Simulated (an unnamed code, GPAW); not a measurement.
# Cost against accuracy in the optics of AsN (model structure), part 2 of 2

Settings are changed, step by step, from a base run on AsN (model structure). The cell was made here by substitution or stacking, whether or not such a phase is known. The cell is first relaxed with the unnamed code.

GPAW 26.7.0; DFT, RPBE, plane-wave PAW (GPAW data sets), scalar-relativistic, RPA, optical limit.

So far. Step 3 (Ground state): There is a gap, 2.02 eV on this mesh (points off the mesh can give less), so no carriers' term is needed. Step 6 (Broadening, 0.3 eV): The static polarisability goes from 2.48 to 2.47 Å and the strongest peak goes from 5.70 to 5.73 eV.

### Step 7. Local-field cutoff, 100 eV

The size of the dielectric matrix is changed.

The input, df.py:

```python
from gpaw.response.df import DielectricFunction

df = DielectricFunction('full.gpw', frequencies={'type': 'nonlinear', 'domega0': 0.03, 'omega2': 8},
                        ecut=100,
                        eta=0.1,
                        nbands=30,
                        truncation='2D',
                        txt='df.txt')
for direction in ['z']:
    df.get_polarizability(xc='RPA', direction=direction, filename=f'df_{direction}.csv')
```

Started as:

```sh
OMP_NUM_THREADS=1 python df.py
```

Numbers of over 12 decimals in the logs are rounded to 6 here.

The program printed:

```text
Using integrator: PointIntegrator
NonLinearFrequencyDescriptor(from 0.000 to 44.519 eV, 450 points)
Nonperiodic BCs:  [False False  True]
Using integrator: PointIntegrator
NonLinearFrequencyDescriptor(from 0.000 to 44.519 eV, 450 points)
Nonperiodic BCs:  [False False  True]

Calculating chi0 body with:
    Ground state adapter containing:
    Number of spins: 1
    Number of kpoints: 576
    Number of irreducible kpoints: 61
    Number of completely occupied states: 5
    Number of partially occupied states: 5

    Linear response parametrization:
    q_c: [0.0, 0.0, 0.0]
[...]
Calculating chi0 optical extensions with:
    Ground state adapter containing:
    Number of spins: 1
    Number of kpoints: 576
    Number of irreducible kpoints: 61
    Number of completely occupied states: 5
    Number of partially occupied states: 5

    Linear response parametrization:
    Number of frequency points: 450
    Planewave cutoff: 100.0
    Number of bands: 30
    Number of planewaves: 335
    Broadening (eta): 0.1
Integrating chi0 head and wings.

Symmetries of q_c:
    Direct symmetries (Uq -> q): 6
    Indirect symmetries (TUq -> q): 6
In total 12 allowed symmetries.

61 groups of equivalent kpoints. 89.409722% reduction.

Integral kind: spectral function wings
```

The Im polarisability per area has structure finer than the step of the table below, so its rows give means over 0.5 eV, whole bins alone (the curve runs from 0 to 17.9 eV). Peaks (eV: height): base run 3.81: 0.0389, 7.04: 0.103, 8.58: 0.0930, 10.81: 0.0837, 13.43: 0.200, 14.77: 0.215, 16.75: 0.203; local-field cutoff, 100 eV 3.85: 0.0395, 7.04: 0.103, 8.58: 0.0943, 10.81: 0.0812, 13.51: 0.206, 14.77: 0.219, 16.75: 0.203.

The runs together. The Im polarisability per area by photon energy; means over each step:

```
photon energy (eV)  base run (Å)  local-field cutoff, 100 eV (Å)
               0.5        1.6e-4                          1.6e-4
               1.0        3.4e-4                          3.4e-4
               1.5        5.8e-4                          5.7e-4
               2.0       0.00101                          9.5e-4
               2.5       0.00323                         0.00276
               3.0        0.0123                          0.0104
               3.5        0.0234                          0.0207
               4.0        0.0252                          0.0282
               4.5       0.00589                         0.00623
               5.0        0.0189                          0.0181
               5.5        0.0327                          0.0346
               6.0        0.0566                          0.0583
               6.5        0.0760                          0.0774
               7.0        0.0917                          0.0927
               7.5        0.0955                          0.0965
               8.0        0.0720                          0.0733
               8.5        0.0793                          0.0807
               9.0        0.0860                          0.0881
               9.5        0.0722                          0.0757
              10.0        0.0622                          0.0659
              10.5        0.0568                          0.0575
              11.0        0.0686                          0.0680
              11.5        0.0568                          0.0554
              12.0        0.0656                          0.0646
              12.5        0.0830                          0.0809
              13.0         0.118                           0.113
              13.5         0.174                           0.183
              14.0         0.132                           0.141
              14.5         0.172                           0.175
              15.0         0.192                           0.197
              15.5         0.152                           0.159
              16.0         0.168                           0.163
              16.5         0.174                           0.179
              17.0         0.180                           0.183
              17.5         0.195                           0.197
```

### Step 8. Scissors of 1.5 eV

The gap is opened by hand; the transitions move up and the static response falls.

The input, df.py:

```python
from gpaw.response.df import DielectricFunction

df = DielectricFunction('full.gpw', frequencies={'type': 'nonlinear', 'domega0': 0.03, 'omega2': 8},
                        ecut=30,
                        eta=0.1,
                        nbands=30,
                        truncation='2D',
                        eshift=1.5,
                        txt='df.txt')
for direction in ['x']:
    df.get_polarizability(xc='RPA', direction=direction, filename=f'df_{direction}.csv')
```

Started as:

```sh
OMP_NUM_THREADS=1 python df.py
```

The program printed:

```text
Using integrator: PointIntegrator
NonLinearFrequencyDescriptor(from 0.000 to 44.519 eV, 450 points)
Nonperiodic BCs:  [False False  True]
Using integrator: PointIntegrator
NonLinearFrequencyDescriptor(from 0.000 to 44.519 eV, 450 points)
Nonperiodic BCs:  [False False  True]

Calculating chi0 body with:
    Ground state adapter containing:
    Number of spins: 1
    Number of kpoints: 576
    Number of irreducible kpoints: 61
    Number of completely occupied states: 5
    Number of partially occupied states: 5

    Linear response parametrization:
    q_c: [0.0, 0.0, 0.0]
[...]
Calculating chi0 optical extensions with:
    Ground state adapter containing:
    Number of spins: 1
    Number of kpoints: 576
    Number of irreducible kpoints: 61
    Number of completely occupied states: 5
    Number of partially occupied states: 5

    Linear response parametrization:
    Number of frequency points: 450
    Planewave cutoff: 30.0
    Number of bands: 30
    Number of planewaves: 57
    Broadening (eta): 0.1
Integrating chi0 head and wings.

Symmetries of q_c:
    Direct symmetries (Uq -> q): 6
    Indirect symmetries (TUq -> q): 6
In total 12 allowed symmetries.

61 groups of equivalent kpoints. 89.409722% reduction.

Integral kind: spectral function wings
```

Read-outs, printed or worked out from the files:

- static polarisability along x: 1.938 Å
- strongest absorbance peak: 7.197 eV
- peak absorbance: 23.42 %

The absorbance of the free sheet has structure finer than the step of the table below, so its rows give means over 0.5 eV, whole bins alone (the curve runs from 0 to 17.9 eV). Peaks (eV: height): base run 4.07: 8.86, 5.71: 19.5, 9.02: 8.96; scissors of 1.5 eV 5.56: 11.8, 7.21: 23.4, 10.52: 10.3.

The runs together. Table of absorbance of the free sheet by photon energy; means over each step:

```
photon energy (eV)  base run (%)  scissors of 1.5 eV (%)
               0.5       0.00410                 0.00157
               1.0        0.0175                 0.00623
               1.5        0.0499                  0.0151
               2.0         0.150                  0.0305
               2.5          1.32                  0.0580
               3.0          3.30                   0.114
               3.5          4.84                   0.275
               4.0          7.52                    2.08
               4.5          3.94                    4.91
               5.0          6.52                    6.80
               5.5          17.3                    10.1
               6.0          16.0                    5.23
               6.5          13.1                    8.27
               7.0          11.0                    20.9
               7.5          9.49                    19.3
               8.0          8.17                    15.7
               8.5          6.84                    13.1
               9.0          7.70                    11.3
               9.5          5.50                    9.67
              10.0          5.32                    8.00
              10.5          4.71                    8.90
              11.0          4.46                    6.36
              11.5          4.13                    6.12
              12.0          3.36                    5.41
              12.5          3.55                    5.08
              13.0          3.00                    4.69
              13.5          2.54                    3.81
              14.0          3.28                    3.99
              14.5          3.34                    3.38
              15.0          3.16                    2.85
              15.5          3.51                    3.65
              16.0          3.26                    3.71
              16.5          2.44                    3.50
              17.0          2.77                    3.87
              17.5          2.78                    3.60
```

The static polarisability goes from 2.48 to 1.94 Å and the strongest peak goes from 5.70 to 7.20 eV.

### Step 9. Fewer bands

Transitions reach only as high as the empty bands summed, and the bands left out also lower the static response.

df.py, as its differences from that of step 8:

```diff
@@ -5,5 +5,4 @@
                         eta=0.1,
-                        nbands=30,
+                        nbands=13,
                         truncation='2D',
-                        eshift=1.5,
                         txt='df.txt')
```

Started as:

```sh
OMP_NUM_THREADS=1 python df.py
```

The program printed:

```text
Using integrator: PointIntegrator
NonLinearFrequencyDescriptor(from 0.000 to 30.866 eV, 397 points)
Nonperiodic BCs:  [False False  True]
Using integrator: PointIntegrator
NonLinearFrequencyDescriptor(from 0.000 to 30.866 eV, 397 points)
Nonperiodic BCs:  [False False  True]

Calculating chi0 body with:
    Ground state adapter containing:
    Number of spins: 1
    Number of kpoints: 576
    Number of irreducible kpoints: 61
    Number of completely occupied states: 5
    Number of partially occupied states: 5

    Linear response parametrization:
    q_c: [0.0, 0.0, 0.0]
[...]
Calculating chi0 optical extensions with:
    Ground state adapter containing:
    Number of spins: 1
    Number of kpoints: 576
    Number of irreducible kpoints: 61
    Number of completely occupied states: 5
    Number of partially occupied states: 5

    Linear response parametrization:
    Number of frequency points: 397
    Planewave cutoff: 30.0
    Number of bands: 13
    Number of planewaves: 57
    Broadening (eta): 0.1
Integrating chi0 head and wings.

Symmetries of q_c:
    Direct symmetries (Uq -> q): 6
    Indirect symmetries (TUq -> q): 6
In total 12 allowed symmetries.

61 groups of equivalent kpoints. 89.409722% reduction.

Integral kind: spectral function wings
```

This step gave:

| Quantity | Value |
| --- | --- |
| static polarisability along x | 2.438 Å |
| strongest absorbance peak | 5.700 eV |
| peak absorbance | 19.62 % |

The runs together. Absorbance of the free sheet against photon energy; read off at these points:

```
photon energy (eV)  base run (%)  fewer bands (%)
               0.0             0                0
               1.0        0.0168           0.0168
               2.0         0.137            0.137
               3.0          3.73             3.72
               4.0          8.52             8.54
               5.0          5.69             5.69
               5.7          19.5             19.5
               6.0          15.9             15.9
               7.0          11.2                -
               8.0          8.31                -
               9.0          8.93                -
              10.0          5.48                -
              11.0          4.34                -
              12.0          3.03                -
              13.0          3.12                -
              14.0          3.25                -
              15.0          3.17                -
              16.0          3.29                -
              17.0          2.87                -
```

The static polarisability goes from 2.48 to 2.44 Å.

### Step 10. Coarser mesh, 16×16×1

A change of the response mesh tests the sum over the zone.

This step: DFT, RPBE, plane-wave PAW (GPAW data sets), scalar-relativistic, bands at fixed density (GPAW 26.7.0).

The input, nscf.py:

```python
from ase.dft.bandgap import bandgap
from gpaw import GPAW, FermiDirac

calc = GPAW('gs.gpw').fixed_density(kpts={'size': (16, 16, 1), 'gamma': True}, nbands=36, convergence={'bands': 30},
                                    occupations=FermiDirac(0.001), txt='nscf.txt')
print('gap (eV)', bandgap(calc, output=None)[0])
print('direct gap (eV)', bandgap(calc, direct=True, output=None)[0])
print('top band over the Fermi level (eV)', min(calc.get_eigenvalues(kpt=k)[29] for k in range(len(calc.get_ibz_k_points()))) - calc.get_fermi_level())
calc.write('full.gpw', mode='all')
```

Started as:

```sh
OMP_NUM_THREADS=1 python nscf.py
```

The program printed:

```text
Diagonalizing LCAO Hamiltonian
Converting LCAO to pw mode
convergence criteria:
- Maximum integral of absolute [eigenst]ate change: 4e-08 eV^2 / valence electron
maximum number of iterations: 150

SCF iterations
|iter     |      energy | eigst |  dens |
|iter:   1||             | +3.56 |       |
|iter:   2||             | +2.16 |       |
|iter:   3||             | +0.49 |       |
[...]
|iter:  14||             | -6.78 |       |
|iter:  15||             | -7.16 |       |
|iter:  16||             | -7.61c|       |
SCF steps: 16
  __  _  _
 | _ |_)|_||  |
 |__||  | ||/\| - 26.7.0

Versions:
  Python: 3.12.14
  ASE:    3.29.0
  Numpy:  2.5.5
  Scipy:  1.18.1
  Libxc:  7.0.0

Input parameters:
  mode=PW(ecut=500.0),
  convergence={'bands': 30},
  gpts=array([16, 16, 90]),
  kpts=MonkhorstPack(size=(16, 16, 1), gamma=True),
  maxiter=150,
  nbands=36,
  occupations=Occupations(name='fermi-dirac', width=0.001, fixmagmom=False),
  parallel={},
  xc=XC(name='RPBE')

--- standard output ---
gap (eV) 1.976542
direct gap (eV) 2.610929
top band over the Fermi level (eV) 18.293845
```

Read-outs, printed or worked out from the files:

| Property | Result |
| --- | --- |
| gap on the k-mesh | 1.977 eV |
| direct gap on the mesh | 2.611 eV |

Against step 4 (now k-mesh 16×16×1), the direct gap on the mesh goes from 2.58 eV to 2.61 eV.

### Step 11. Dielectric function on the coarser mesh, 16×16×1

This step: DFT, RPBE, plane-wave PAW (GPAW data sets), scalar-relativistic, RPA, optical limit (GPAW 26.7.0).

df.py, as its differences from that of step 9:

```diff
@@ -5,3 +5,3 @@
                         eta=0.1,
-                        nbands=13,
+                        nbands=30,
                         truncation='2D',
```

Started as:

```sh
OMP_NUM_THREADS=1 python df.py
```

The program printed:

```text
Using integrator: PointIntegrator
NonLinearFrequencyDescriptor(from 0.000 to 44.519 eV, 450 points)
Nonperiodic BCs:  [False False  True]
Using integrator: PointIntegrator
NonLinearFrequencyDescriptor(from 0.000 to 44.519 eV, 450 points)
Nonperiodic BCs:  [False False  True]

Calculating chi0 body with:
    Ground state adapter containing:
    Number of spins: 1
    Number of kpoints: 256
    Number of irreducible kpoints: 30
    Number of completely occupied states: 5
    Number of partially occupied states: 5

    Linear response parametrization:
    q_c: [0.0, 0.0, 0.0]
[...]
Calculating chi0 optical extensions with:
    Ground state adapter containing:
    Number of spins: 1
    Number of kpoints: 256
    Number of irreducible kpoints: 30
    Number of completely occupied states: 5
    Number of partially occupied states: 5

    Linear response parametrization:
    Number of frequency points: 450
    Planewave cutoff: 30.0
    Number of bands: 30
    Number of planewaves: 57
    Broadening (eta): 0.1
Integrating chi0 head and wings.

Symmetries of q_c:
    Direct symmetries (Uq -> q): 6
    Indirect symmetries (TUq -> q): 6
In total 12 allowed symmetries.

30 groups of equivalent kpoints. 88.28125% reduction.

Integral kind: spectral function wings
```

This step gave:

```
static polarisability along x : 2.479 Å
```

The mesh misses the corner K of the hexagonal zone, so gaps read from it can be too wide where band edges lie there. The sum runs over mesh points 0.15 Å⁻¹ apart with no interpolation, so peaks are partly noise of the mesh and static values carry its error.

The absorbance of the free sheet has structure finer than the step of the table below, so its rows give means over 1 eV, whole bins alone (the curve runs from 0 to 17.9 eV). Peaks (eV: height): base run 4.1: 8.86, 5.7: 19.5, 9.0: 8.96; dielectric function on the coarser mesh, 16×16×1 4.0: 8.98, 5.3: 17.0, 5.9: 21.1, 9.0: 9.35.

The runs together. Table of absorbance of the free sheet by photon energy; means over each step:

```
photon energy (eV)  base run (%)  dielectric function on the coarser mesh, 16×16×1 (%)
                 1        0.0197                                                0.0197
                 2         0.221                                                 0.222
                 3          3.23                                                  3.22
                 4          6.15                                                  6.19
                 5          8.24                                                  8.25
                 6          16.2                                                  16.1
                 7          11.1                                                  11.1
                 8          8.06                                                  8.01
                 9          6.92                                                  6.84
                10          5.11                                                  5.17
                11          4.40                                                  4.49
                12          3.69                                                  3.65
                13          2.99                                                  2.94
                14          3.14                                                  3.11
                15          3.20                                                  3.23
                16          3.20                                                  3.22
                17          2.69                                                  2.67
```

The static polarisability stays at 2.48 Å.

### Step 12. Runs side by side

Missteps, static runs and runs along another axis are left out of this table.

Results by setting:

```
no.                                                                 run  static polarisability along x (Å)
  1                                            dielectric function, RPA                              2.479
  2                                                  broadening, 0.3 eV                              2.470
  3                                                  scissors of 1.5 eV                              1.938
  4                                                         fewer bands                              2.438
  5  dielectric function on the coarser mesh, 16×16×1 (k not converged)                              2.479
```

### Step 13. Results

```yaml
static_polarisability_along_x: 2.48 Å
strongest_absorbance_peak: 5.70 eV
peak_absorbance: 19.6 %
```

What this shows: The static polarisability moves most in “scissors of 1.5 eV” (-22 %) and “fewer bands” (-2 %). It changes by under 1 % in “broadening, 0.3 eV” and “dielectric function on the coarser mesh, 16×16×1”. In the base run the highest peak of the absorbance is 19.6 % of normally incident light, at 5.70 eV (E ∥ x, up to 18 eV). Across the runs of step 12 the static polarisability along x runs from 1.94 Å (scissors of 1.5 eV) to 2.48 Å (dielectric function on the coarser mesh, 16×16×1 (k not converged)). Excitons and phonon-assisted transitions are missing; RPBE gaps are as a rule too small, which pulls the onset down and the polarisability up. The sum runs over mesh points, so small or evenly spaced maxima can still be ripples of the mesh. The curves end at 18 eV, about where the summed bands run out. GPAW gives the polarisability directly, with the Coulomb interaction cut off across the sheet.

[Machine, clock and banner lines and Python warnings are left out of the logs.]

[Logs are printed without paths, hosts, clocks, repeated set-up lines and the standing remarks that a program may print on its own settings, such as how far it seeks lower states.]

[Hosts, paths, dates, database ids (printed as entryN), source tags and the programs' standing remarks are cut or masked in the printed files.]
